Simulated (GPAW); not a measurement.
```
! title: How CdI2 absorbs and reflects light
! method: DFT, PBE, plane-wave PAW (GPAW data sets), scalar-relativistic, RPA, optical limit (and 2 further levels or steps)
! program: GPAW 26.7.0
! settings of one run: response mesh 9×9×5, line width 0.15 eV, local field cutoff 50 eV, cutoff 500 eV, RPA kernel
! cost: 3 runs, 4.6 min in all on 1 thread of Arm Neoverse V2, shared host (the runs of this entry)
! notes: In this version of GPAW the matrix elements of the optical limit are incomplete, which can lower ε − 1 by up to a tenth where first-row anions or d states rule, and shift it by more in d metals. Excitons and phonon-assisted transitions are missing; PBE gaps are as a rule too small, which pulls the onset down and ε∞ up. Distinct maxima of Im ε, read by a parabola through the highest points, lie at 3.99 eV (6.1), 4.56 eV (6.1), 5.18 eV (6.8) and 5.87 eV (8.1) for E ∥ x. Spin-orbit coupling is left out although heavy atoms are present.
! electronic dielectric constant ε∞, mean over x, y and z (by symmetry where fewer were run) (RPA): 4.89
! main peak of Im epsilon, first axis: 5.87 eV
CELL_PARAMETERS angstrom
4.24400 0.00000 0.00000
-2.12200 3.67541 0.00000
0.00000 0.00000 6.85900
ATOMIC_POSITIONS crystal
I 0.66667 0.33333 0.75080
I 0.33333 0.66667 0.24920
Cd 0.00000 0.00000 0.00000
```

[Machine, clock and banner lines and Python warnings are left out of the logs.]

[Logs are printed without paths, hosts, clocks, repeated set-up lines and the standing remarks that a program may print on its own settings, such as how far it seeks lower states.]

[Hosts, paths, dates, database ids (printed as entryN), source tags and the programs' standing remarks are cut or masked in the printed files.]
